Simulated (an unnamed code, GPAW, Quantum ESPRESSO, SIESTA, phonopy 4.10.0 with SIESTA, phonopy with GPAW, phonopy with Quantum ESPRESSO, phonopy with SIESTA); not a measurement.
# CaS (Oldhamite): frozen phonons in the unit cell, part 2 of 2

Is this structure of CaS (Oldhamite) stable at the zone centre, and do the programs agree?

Quantum ESPRESSO 7.5; DFT LDA, scalar-relativistic, plane waves, JTH PAW pseudopotentials (first level; the others are named where they enter).

So far, highest optical zone-centre mode (no LO-TO term) (cm⁻¹): step 5 (force constants by phonopy, Quantum ESPRESSO LDA (own cell)) 243; step 8 (force constants by phonopy, GPAW LDA (own cell)) 243.

The database entry behind the starting cell differs from later determinations by our own check (0.1 to 0.3 % short, probably kX units), so it need not match the best structure at ambient conditions.

## Step 10: Relaxing the cell, SIESTA LDA DZP (continued)

Step by step:

```csv
step,energy less that of the first step (eV),volume (Å³)
1,0.0000,43.04
2,-0.0649,44.27
3,-0.1538,48.12
4,-0.1550,48.62
5,-0.1550,48.67
```

```csv
"conventional cell, symmetrised",before,after,change
a (Å),5.563,5.796,+4.2 %
b (Å),5.563,5.796,+4.2 %
c (Å),5.563,5.796,+4.2 %
volume (Å³/atom),21.52,24.33,+13.1 %
```

The relaxed structure:

```
Ca S
1.0
     0.00000    2.89781    2.89781
     2.89781    0.00000    2.89781
     2.89781    2.89781    0.00000
Ca S
1 1
Cartesian
  0.0000 0.0000 0.0000
  2.8978 2.8978 2.8978
```

Numbers from this step:

```yaml
volume_per_atom: 24.33 Å³
```

Its volume is 13.1 % above that of the first level, more than one functional should allow: the basis or the potentials of one of the two are at fault.

## Step 11: Forces on displaced atoms, SIESTA LDA DZP (own cell)

forces.py

```python
import os
import numpy as np
from ase.io import read, write
from ase.units import Rydberg
from ase.calculators.siesta import Siesta
from ase.calculators.siesta.parameters import Species
from glob import glob

def calculator(label):
    return Siesta(label='siesta', directory=label, command='mpirun -n 4 siesta < PREFIX.fdf > PREFIX.out', xc='PW92', basis_set='DZP',
                  energy_shift=0.005 * Rydberg, mesh_cutoff=800 * Rydberg, spin='non-polarized', pseudo_path=os.path.abspath('pseudo'), symlink_pseudos=True,
                  species=[Species(symbol=e, basis_set='DZP', pseudopotential=e + '.psml') for e in ['Ca', 'S']],
                  fdf_arguments={'kgrid.MonkhorstPack': ['8 0 0 0.0', '0 8 0 0.0', '0 0 8 0.0'], 'SCF.DM.Tolerance': 1e-6, 'MaxSCFIterations': 200, 'SCF.MustConverge': True,
                                 'ElectronicTemperature': '0.01 eV', 'SCF.Mixer.Weight': 0.2, 'SCF.Mixer.History': 8, 'Diag.ParallelOverK': True,
                                 'Grid.CellSampling': ['0.5 0.5 0.0', '0.5 0.0 0.5', '0.0 0.5 0.5']})

forces = []
for name in sorted(glob('POSCAR-*')):
    atoms = read(name, format='vasp')
    atoms.calc = calculator(name.replace('POSCAR', 'disp'))
    forces.append(atoms.get_forces())
    print(name, 'energy', round(atoms.get_potential_energy(), 6), 'eV  largest force', round(float(abs(forces[-1]).max()), 5), 'eV/A', flush=True)
np.save('forces.npy', np.array(forces))
```

POSCAR

```
Ca S 
 1.0000000000000000
     0.0000000000000000    2.8978070000000007    2.8978069999999989
     2.8978069999999989    0.0000000000000000    2.8978069999999985
     2.8978069999999989    2.8978070000000007    0.0000000000000000
 Ca  S  
   1   1
Direct
  0.0000000000000000  0.0000000000000000 -0.0000000000000000
  0.4999999999999999  0.4999999999999999  0.5000000000000001
```

displace.py

```python
import phonopy
from phonopy.interface.calculator import read_crystal_structure, write_supercells_with_displacements

cell, info = read_crystal_structure('POSCAR', interface_mode='vasp')
ph = phonopy.Phonopy(cell, supercell_matrix=[1, 1, 1], primitive_matrix='P')
ph.generate_displacements(distance=0.02)
write_supercells_with_displacements('vasp', ph.supercell, ph.supercells_with_displacements)
ph.save('phonopy_disp.yaml')
print(len(ph.supercells_with_displacements), 'displaced supercells of', len(ph.supercell), 'atoms')
```

Run with:

```sh
python displace.py
python forces.py
```

Numbers from this step:

- net force left over, by displaced cell: 9.00e-5, 7.00e-5 eV/Å

The largest force component is 0.070 eV/Å.

## Step 12: From forces to phonons, SIESTA LDA DZP (own cell)

phonons.py

```python
import numpy as np
import phonopy

ph = phonopy.load('phonopy_disp.yaml', produce_fc=False, is_nac=False)
f = np.load('forces.npy')
ph.forces = f - f.mean(axis=1, keepdims=True)
ph.produce_force_constants()
ph.symmetrize_force_constants()
ph.run_qpoints([[0, 0, 0]])
print('THz', np.round(ph.qpoints.frequencies[0], 3))
ph.set_irreps([0, 0, 0], degeneracy_tolerance=0.05)
ph.show_irreps()
```

Run with:

```sh
python phonons.py
```

Numbers from this step:

| Quantity | Value |
| --- | --- |
| highest optical zone-centre mode (no LO-TO term) | 274.4 cm⁻¹ |
| lowest optical zone-centre mode | 274.4 cm⁻¹ |

No LO-TO term; unit eigenvectors of the mass-weighted matrix. Modes at Γ, with each element's share of the kinetic energy:

```csv
mode,frequency (cm⁻¹),symmetry,Ca %,S %
1,0.0,T1u,56,44
2,0.0,T1u,56,44
3,0.0,T1u,56,44
4,274.4,T1u,44,56
5,274.4,T1u,44,56
6,274.4,T1u,44,56
```

The highest optical mode goes from 243 cm⁻¹ in the first level to 274 cm⁻¹, in a cell 13.1 % larger.

## Step 13: The two compared: Quantum ESPRESSO LDA JTH PAW 40 (own cell) and SIESTA LDA DZP (own cell)

Numbers from this step:

| Item | Value |
| --- | --- |
| root-mean-square difference | 31.4 cm⁻¹ |
| largest difference | 31.4 cm⁻¹ |

Optical modes, paired by symmetry label. Frequencies side by side, by row:

```csv
q (reciprocal lattice),mode,Quantum ESPRESSO LDA JTH PAW 40 (own cell) (cm⁻¹),SIESTA LDA DZP (own cell) (cm⁻¹)
0 0 0,4,243,274.4
0 0 0,5,243,274.4
0 0 0,6,243,274.4
```

The largest difference on the solved modes is 31.4 cm⁻¹, 13 % of the first level's highest frequency, on a mode that goes from 243 to 274 cm⁻¹. With one functional a miss of this size is no scatter between programs: it points to the atomic-orbital basis or the pseudopotentials of the second run.

## Step 14: The ladder

Results are set side by side.

Optical modes at the zone centre, no LO-TO term. Levels:

```csv
level,volume (Å³/atom),highest (cm⁻¹),median (cm⁻¹),lowest optical (cm⁻¹),imaginary modes
Quantum ESPRESSO LDA JTH PAW 40 (own cell),21.52,243,243,243,0
GPAW LDA 600 (own cell),21.66,243.1,243.1,243.1,0
SIESTA LDA DZP (own cell),24.33,274.4,274.4,274.4,0
```

The highest mode spans 243.0 to 274.4 cm⁻¹ over the rows.

## Step 15: What came out

```
space group after relaxation                                                : Fm-3m
highest and lowest optical mode, Quantum ESPRESSO LDA JTH PAW 40 (own cell) : 243 and 243 cm⁻¹
highest and lowest optical mode, GPAW LDA 600 (own cell)                    : 243 and 243 cm⁻¹
highest and lowest optical mode, SIESTA LDA DZP (own cell)                  : 274 and 274 cm⁻¹
highest optical zone-centre mode (no LO-TO term) (first level)              : 243.0 cm⁻¹
```

With Quantum ESPRESSO LDA the optical modes of CaS (Oldhamite) at the zone centre lie at 243 cm⁻¹, so it is stable at Γ. Without the LO-TO term the highest polar mode is the transverse one. Each in its own relaxed cell, GPAW LDA 600 misses Quantum ESPRESSO LDA JTH PAW 40 by 0.045 %, and SIESTA LDA DZP, the farthest, misses it by 13 % of its highest frequency (root mean square). GPAW LDA 600 (own cell) and SIESTA LDA DZP (own cell) stand 13 % apart by the same measure. Where modes are paired by rank, a crossing of modes can hide larger changes than these shares show. No row of the table has an imaginary mode at the zone centre; other wavevectors were not solved. No LO-TO term was added to the displaced-cell results, so polar modes near Γ lack their splitting. These are harmonic frequencies at zero temperature: anharmonic shifts and linewidths and thermal expansion are left out. The unnamed code's run uses PAW files made for PBE under another functional.

[Host names and launcher messages were left out of these logs when they were recorded.]

[Logs are printed without paths, hosts, clocks, repeated set-up lines and the standing remarks that a program may print on its own settings, such as how far it seeks lower states.]

[Hosts, paths, dates, database ids (printed as entryN), source tags and the programs' standing remarks are cut or masked in the printed files.]
